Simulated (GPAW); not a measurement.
# Angle-resolved view of monolayer T-ZrS2, strain +3 %, part 2 of 3

How far below the vacuum do the levels of monolayer T-ZrS2, strain +3 % lie, and where along the normal do they sit?

GPAW 26.7.0; DFT, PBEsol, PAW datasets of GPAW, plane waves, scalar-relativistic.

So far: The structure; Relaxation.

## Step 3: Bands by layer

The main run: bands along the zone's path, the DOS and the planar potential.

run.py

```python
import json
import numpy as np
from ase import Atoms
from ase.parallel import paropen
from gpaw import GPAW, PW, FermiDirac, Mixer, MixerDif, setup_paths

setup_paths.insert(0, '.')
atoms = Atoms(['S', 'Zr', 'S'],
              cell=[[3.738899, 0.0, 0.0], [-1.86945, 3.237982, 0.0], [0.0, 0.0, 17.91564]],
              scaled_positions=[[0.333333, 0.666667, 0.577753], [0.0, 0.0, 0.5], [0.666667, 0.333333, 0.422247]],
              pbc=(True, True, True))
params = dict(mode=PW(420),
              xc='PBEsol',
              kpts={'size': (12, 12, 1), 'gamma': True},
              occupations=FermiDirac(0.02),
              nbands=-8,
              maxiter=200,
              txt='gs.txt',
              mixer=Mixer(0.05, 8, 80))
atoms.calc = calc = GPAW(**params)
atoms.get_potential_energy()
ef = calc.get_fermi_level()
nk, ns = len(calc.get_ibz_k_points()), calc.get_number_of_spins()
out = dict(free=atoms.get_potential_energy(force_consistent=True), ef=ef, nel=calc.get_number_of_electrons(), cell=atoms.cell[:], frac=atoms.get_scaled_positions(wrap=False),
           eig=[[calc.get_eigenvalues(k, s) for k in range(nk)] for s in range(ns)], forces=atoms.get_forces(apply_constraint=False))
out['v'] = calc.get_electrostatic_potential().mean(axis=(0, 1))
out['site_potential'] = calc.get_atomic_electrostatic_potentials()
dos = calc.dos(shift_fermi_level=False)
e = ef + np.arange(-30, 12, 0.05)
out['e'], out['dos'] = e - ef, dos.raw_dos(e, width=0.12)
kpts = [[0.333333, 0.333333, 0.0], [0.316667, 0.316667, 0.0], [0.3, 0.3, 0.0], [0.283333, 0.283333, 0.0], ..., [0.35, 0.3, 0.0]]  # list cut here
bands = calc.fixed_density(kpts=kpts, symmetry='off', txt='bands.txt', convergence={'bands': -2})
out['band_e'] = [[bands.get_eigenvalues(k, s) for k in range(len(kpts))] for s in range(ns)]
bands.write('bands.gpw', mode='all')
with paropen('out.json', 'w') as f:
    json.dump(out, f, default=lambda a: a.tolist())
```

Command:

```console
$ gpaw-setup -f PBEsol S > setup.log
$ gpaw-setup -f PBEsol Zr > setup.log
$ OMP_NUM_THREADS=1 mpirun -n 2 gpaw python run.py > run.log
```

Numbers of over 12 decimals in the logs are rounded to 6 here.

What it wrote:

```text
__  _  _
 | _ |_)|_||  |
 |__||  | ||/\| - 26.7.0

units:  Angstrom and eV
cores:  2
OpenMP: True

Versions:

Paths:
        _gpaw.cpython-312-x86_64-linux-gnu.so

Git-hashes:

OMP_NUM_THREADS: 1

Environment variables:
  GPAW_CPUPY:          False
  GPAW_DEBUG:          False
  GPAW_MPI_BACKEND:    cgpaw
  GPAW_MPI_OPTIONS:    None
  GPAW_NO_C_EXTENSION: False
  GPAW_NO_GPU_MPI:     False
  GPAW_TRACE:          False
  GPAW_USE_GPUS:       False

Input parameters:
  mode=PW(ecut=420.0),
  kpts=MonkhorstPack(size=(12, 12, 1), gamma=True),
  maxiter=200,
  mixer=Pulay(name='pulay', nmaxold=8, beta=0.05, weight=80, sigma=0.015, g_ss=None),
  nbands=-8,
  occupations=Occupations(name='fermi-dirac', width=0.02, fixmagmom=False),
  xc=XC(name='PBEsol')

Diagonalizing LCAO Hamiltonian
Converting LCAO to pw mode

        S

       Zr
            S

Atoms  # Å, Bohr magnetons
|   | symbol |         x |        y |         z |    initial magnetic moments |
|---|--------|-----------|----------|-----------|-----------------------------|
| 0 |      S | -0.000002 | 2.158656 | 10.350815 | ( 0.0000,  0.0000,  0.0000) |
| 1 |     Zr |  0.000000 | 0.000000 |  8.957820 | ( 0.0000,  0.0000,  0.0000) |
| 2 |      S |  1.869451 | 1.079326 |  7.564825 | ( 0.0000,  0.0000,  0.0000) |

Unit cell  # Å
| periodic |         x |        y |         z |   lengths |     angles |
|----------|-----------|----------|-----------|-----------|------------|
|      yes |  3.738899 | 0.000000 |  0.000000 |  3.738899 |  90.000000 |
|      yes | -1.869450 | 3.237982 |  0.000000 |  3.738900 |  90.000000 |
|      yes |  0.000000 | 0.000000 | 17.915640 | 17.915640 | 120.000003 |

Number of symmetries: 2
Symmetry operations  # r_c * U_cc + t_c -> r_c
|   | kind |            matrix            |
|---|------|------------------------------|
| 0 |  E   |  1, 0, 0,  0, 1, 0,  0, 0, 1 |
| 1 |  i   | -1, 0, 0,  0,-1, 0,  0, 0,-1 |

BZ-sampling:
  Number of BZ points: 144
  Number of IBZ points: 74

  Monkhorst-Pack size: [12, 12, 1]
  Monkhorst-Pack shift: [0.041667, 0.041667, 0.0]

K-points  # in reciprocal-cell coordinates
|     |                                coordinates |     weight |
|-----|--------------------------------------------|------------|
|   0 | ( -0.00000000,  -0.00000000,   0.00000000) | 0.00694444 |
|   1 | ( -0.00000000,   0.08333333,   0.00000000) | 0.01388889 |
|   2 | ( -0.00000000,   0.16666667,   0.00000000) | 0.01388889 |
|   3 | ( -0.00000000,   0.25000000,   0.00000000) | 0.01388889 |
|   4 | ( -0.00000000,   0.33333333,   0.00000000) | 0.01388889 |
|   5 | ( -0.00000000,   0.41666667,   0.00000000) | 0.01388889 |
|   6 | ( -0.00000000,   0.50000000,   0.00000000) | 0.00694444 |
|   7 | (  0.08333333,  -0.41666667,   0.00000000) | 0.01388889 |
|   8 | (  0.08333333,  -0.33333333,   0.00000000) | 0.01388889 |
|   9 | (  0.08333333,  -0.25000000,   0.00000000) | 0.01388889 |
| ... |                                            |            |
|  73 | (  0.50000000,   0.50000000,   0.00000000) | 0.00694444 |

Plane wave coefficients: 4259
Cutoff: 420.0 eV

Spin-components: 1 (collinear spins)
Bands:           20
Projectors:      16
Spin-degeneracy: 2
Datatype:        complex128

  Storage: CPU
  Wave functions: 100_853_120 bytes (50_426_560 per core)
  Projectors: 115_981_088 bytes (57_990_544 per core)

Parallelization:
  kpt:    2
  domain: 1
  band:   1

Density:
  Valence electrons: 24.0
  Components: 1
  Grid points: [18 18 90]
  Charge: 0.0  # |e|

Potential:
  Grid points: [18 18 90]

species:
  S:
    name:    Sulfur
    Z:       16.0
    valence: 6
    core:    10
    charge:  0.0  # [|e|]
    compensation charges:
      type: gauss
      rc: 0.24  # [Å]
      lmax: 2
    cutoffs:
      filter: 1.77  # [Å]
      core: 1.66  # [Å]
    projectors
    | kind |    occ | energy [eV] | rcut [Å] |
    |------|--------|-------------|----------|
    |   3s |  2.000 |     -17.192 |    0.974 |
    |   3p |  4.000 |      -6.978 |    0.979 |
    |    s |        |      10.020 |    0.974 |
    |    p |        |      20.234 |    0.979 |
    |    d |        |       0.000 |    0.900 |

    Using partial waves for S as LCAO basis

  Zr:
    name:    Zirconium
    Z:       40.0
    valence: 12
    core:    28
    charge:  0.0  # [|e|]
    compensation charges:
      type: gauss
      rc: 0.40  # [Å]
      lmax: 2
    cutoffs:
      filter: 2.39  # [Å]
      core: 1.59  # [Å]
    projectors
    | kind |    occ | energy [eV] | rcut [Å] |
    |------|--------|-------------|----------|
    |   4s |  2.000 |     -54.429 |    1.323 |
    |   5s |  2.000 |      -4.463 |    1.323 |
    |   4p |  6.000 |     -32.434 |    1.334 |
    |   5p |  0.000 |      -1.454 |    1.334 |
    |   4d |  2.000 |      -3.613 |    1.244 |
    |    d |        |      23.598 |    1.244 |

    Using partial waves for Zr as LCAO basis

Reference energy: -119518.249540  # eV

eigensolver:
  PPCG
  Converge bands: occupied
  niter=2

density mixing:
  Pulay-Mixer
  Linear mixing parameters: 0.05
  Old densities: 8
  Fourier metric: weight=80, sigma=0.015

occupation numbers:
  Fermi-Dirac:
    width: 0.0200  # eV

poisson solver:
  ecut: 3360.0  # eV

xc functional:
  name: PBEsol with 2 nearest neighbor stencil

Initialization done in: 3.525 s

convergence criteria:
- Maximum [total energy] change in last 3 cyles: 0.0005 eV / valence electron
- Maximum integral of absolute [dens]ity change: 0.0001 electrons / valence electron
- Maximum integral of absolute [eigenst]ate change: 4e-08 eV^2 / valence electron
maximum number of iterations: 200

SCF iterations
|iter     |     time |      energy | eigst |  dens |
|---------|----------|-------------|-------|-------|
|iter:   1|          |  -22.033600 | +0.33 |       |
|iter:   2|          |  -21.874531 | -1.37 | -1.03 |
|iter:   3|          |  -21.312171 | -1.21 | -1.08 |
|iter:   4|          |  -21.282385 | -2.35 | -1.38 |
|iter:   5|          |  -21.261270 | -2.14 | -1.46 |
|iter:   6|          |  -21.277046 | -2.47 | -1.72 |
|iter:   7|          |  -21.259554 | -2.61 | -1.96 |
|iter:   8|          |  -21.259723 | -4.11 | -2.79 |
|iter:   9|          |  -21.259567c| -4.13 | -2.88 |
|iter:  10|          |  -21.259547c| -5.34 | -3.22 |
|iter:  11|          |  -21.259541c| -5.75 | -3.49 |
|iter:  12|          |  -21.259541c| -6.97 | -4.04c|
|iter:  13|          |  -21.259541c| -7.68c| -4.56c|

Converged in 13 steps
SCF loop duration: 56.652 s (4.358 s/step)
Energy contributions relative to reference atoms: (reference = -119518.249540)

Energy contributions:
  Kinetic:          14.435472
  Coulomb:         -18.526536
  Zero:              0.270349
  External:          0.000000
  Xc:              -17.438827
  Entropy:          -0.000000
  Spinorbit:         0.000000
  ----------------------------
  Free energy:     -21.259541
  Extrapolated:    -21.259541

dipole moment: (-6.833982, -11.836809, 0.000005)  # |e|*Ang

Fermi level: -2.496
Eigenvalues  # (at kpt = [-0.000, -0.000, 0.000])
| band index |      eig [eV] | occ [0-2] |
|------------|---------------|-----------|
|          0 |       -51.740 |     2.000 |
|        ... |               |           |
|          4 |       -15.257 |     2.000 |
|          5 |       -14.014 |     2.000 |
|          6 |        -6.502 |     2.000 |
|          7 |        -5.708 |     2.000 |
|          8 |        -5.708 |     2.000 |
|          9 |        -3.604 |     2.000 |
|         10 |        -2.988 |     2.000 |
|         11 |        -2.988 |     2.000 |
|         12 |        -1.340 |     0.000 |
|         13 |        -1.340 |     0.000 |
|         14 |        -0.189 |     0.000 |
|         15 |         2.452 |     0.000 |
|         16 |         2.452 |     0.000 |
|         17 |         2.618 |     0.000 |
|         18 |         3.074 |     0.000 |
|         19 |         3.744 |     0.000 |

Gap: 1.373 eV
Transition (v -> c):
  (s=0, k=0, n=11, [-0.00, -0.00, 0.00]) -> (s=0, k=73, n=12, [0.50, 0.50, 0.00])
Direct/indirect transitions are different
Direct gap: 1.647 eV
Transition at: (s=0, k=0, n=11, [-0.00, -0.00, 0.00])

Forces  # eV/Ang
|        x |        y |        z |
|----------|----------|----------|
|  0.00002 |  0.00001 |  0.01132 |  # S    0
|  0.00000 |  0.00000 |  0.00000 |  # Zr   1
| -0.00002 | -0.00001 | -0.01132 |  # S    2

Force computation time: 0.296  # s

timing:  # [seconds]
  Total:  125.040  # ━━━━━━━━━━━━━━━━━━━━━━━━━━━━━━━━━━━━━━━━━━━━━━━━━━━━━━━━
  Init:     3.099  # ━╸
  SCF:     56.652  # ━━━━━━━━━━━━━━━━━━━━━━━━━╸
  Forces:   0.296  #

Max RSS: 362.996  # MiB
```

Run time: 2.1 min. Hardware: 2 MPI ranks of Intel Xeon at 2.80GHz (Skylake/Cascade Lake), shared host; 4.1 min of CPU time.

This step gave:

* free energy: -21.26 eV
* Fermi energy: -2.496 eV
* gap on the k-mesh: 1.373 eV
* ionisation potential, upper face: 6.566 eV
* upper vacuum level less the lowest empty level (Kohn–Sham affinity): 5.192 eV
* ionisation potential, lower face: 6.566 eV

A(k,E), total over k along the path and E. Zero: valence-band maximum.

Ten even steps from '_' (0.02 eV⁻¹) to '@' (3.19 eV⁻¹), each cell a mean:
```
..::--------++**++==--......--==----==::..__________..::....
______..............__________..::::..______________________
::::::::::----::....__________....::::--------------::::::::
******++==::::::------::::::----====++++++++==++++++********
::----==++++++==--::::::::::::--==--::....________....::::::
::::::::::----==******++==++**++--::::......____..::----::::
________________....::==++==::::::::--------------::..______
______________________......________________________________
____________..........--==--..........______________________
______..::------==**%%%%**##%%##++====--::........__________
..::------....::==++==------==++--====++********++==--::....
%%##++------======::__________..--::..::::::----==++++**##%%
==++**%%%%**++==::..............::======++++++++**##%%##++==
::==++====++++++====++++++++++==++++####****####**==--====::
@@##**++**########**++======++**####**==--::::..::----==##@@
::------::........::----------::....::----::......::--==--::
________________________________________..::------::..______
____________________________________________________________
____________________________________________________________
____________________________________________________________
____________________________________________________________
____________________________________________________________
```
Columns: k along the path (Å⁻¹) from 0 to 2.65; rows upwards: E (eV) from -7.21 to 4.96.

A(k,E), top over k along the path and E. Zero: valence-band maximum.

Ten even steps from '_' (0.00 eV⁻¹) to '@' (0.92 eV⁻¹), each cell a mean:
```
....::::::--==++++==--......--==------::____________........
__________..........__________........______________________
....______........______________............____________....
::::::::........::----::::::::----::::::....______....::::::
......::------::::....::::::....::....________________......
............::::------::..::::::::......__________..::......
____________________................::::::::::::::..________
________________________..__________________________________
____________..........--++==::........______________________
______..::--======**@@@@##%%@@##++====--::........__________
..::--==--::..::==**==------==++======++**######**==----::..
@@%%++------======::__________::==::..::::------==******%%@@
==++**%%%%**++==....__________..::======++++++++**##%%##++==
::==++====++++====----======------==********####**==--====::
@@##++++**********++==------==++****++==--::::..::----==##@@
::------::........::::------::::......----::......::--==--::
________________________________________..::------::..______
____________________________________________________________
____________________________________________________________
____________________________________________________________
____________________________________________________________
____________________________________________________________
```
Columns: k along the path (Å⁻¹) from 0 to 2.65; rows upwards: E (eV) from -7.21 to 4.96.

(Continued in part 3 of 3.)

[Logs are printed without paths, hosts, clocks, repeated set-up lines and the standing remarks that a program may print on its own settings, such as how far it seeks lower states.]

[Hosts, paths, dates, database ids (printed as entryN), source tags and the programs' standing remarks are cut or masked in the printed files.]

[Maps of the electrostatic potential energy from the unnamed code leave out the sawtooth potential of an applied field or a dipole correction, so their vacuum need not be flat; work functions include it.]
